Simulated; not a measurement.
# LiF (Griceite, Fm-3m): free strain along [100] against strain, fitted and tested on a withheld row

System: LiF (Griceite, Fm-3m), 1 Li and 1 F in the cell. From the study “LiF (Griceite, Fm-3m) under uniaxial strain along [001]”.

Method: DFT LDA, scalar-relativistic, plane waves, PAW; PAW set soft_1. Settings shared by all rows: cutoff 420 eV. The PAW files were made for PBE; the program adapts parts of them to the functional of the run, but their partial waves stay those of PBE, an approximation that was not tested in this session. Only the zone centre was solved, so an instability at another wavevector cannot show here.

Stress is positive in compression; energies are extrapolated to zero smearing, and E0 is that at rest; the edges not held and the atoms are relaxed in each cell.

Computed values, one withheld:

| strain (%) | free strain along [100] (%) |
| --- | --- |
| -4 | 1.071 |
| -3 | 0.782 |
| -2 | ? |
| -1 | 0.245 |
| 0 | 0.000 |
| 1 | -0.238 |
| 2 | -0.464 |
| 3 | -0.680 |
| 4 | -0.886 |

Q: Choose a law, fit it, and give the withheld free strain along [100] (strain = -2 %).

**Law.** A free edge answers a strain in proportion at first, so a cubic holds the ratio and its change. In symbols, y = c0 + c1 x + c2 x² + c3 x³, both in %, with free strain along [100] in %.

**Fit.** Least squares on 8 rows gives c0 = -0.0016893, c1 = -0.24211, c2 = 0.0058751 and c3 = -1.6000e-4.

```
strain (%)  computed      fit  computed − fit
        -4     1.071   1.0710          0.0000
        -3     0.782   0.7818          0.0002
        -1     0.245   0.2465         -0.0015
         0     0.000  -0.0017          0.0017
         1    -0.238  -0.2381          0.0001
         2    -0.464  -0.4637         -0.0003
         3    -0.680  -0.6795         -0.0005
         4    -0.886  -0.8864          0.0004
```

At zero strain the ratio is −c1 = 0.242, the Poisson ratio for this pair of directions.

**Prediction.** At strain = -2 % the law predicts 0.5073 %. The computed value is 0.507 %, within one unit of its last digit of the prediction. The row lies between fitted rows, so this is an interpolation. The miss is of the size of the rounding of the printed values.

Measured cost of this study's runs, whether or not they are used above (LDA, LiF, 2 atoms, cutoff 420 eV), all on 4 threads of Arm Neoverse V1, shared host:

| run | k-mesh | runs | wall time |
| --- | --- | --- | --- |
| cell relaxation | 10×10×10 | 2 | 0.58 to 1.7 s each |
| cell relaxation | 12×12×12 | 9 | 1.1 to 3.1 s each |
| DFPT phonons | 12×12×12 | 9 | 4 to 10 s each |

[Logs are printed without paths, hosts, clocks, repeated set-up lines and the standing remarks that a program may print on its own settings, such as how far it seeks lower states.]

[Hosts, paths, dates, database ids (printed as entryN), source tags and the programs' standing remarks are cut or masked in the printed files.]
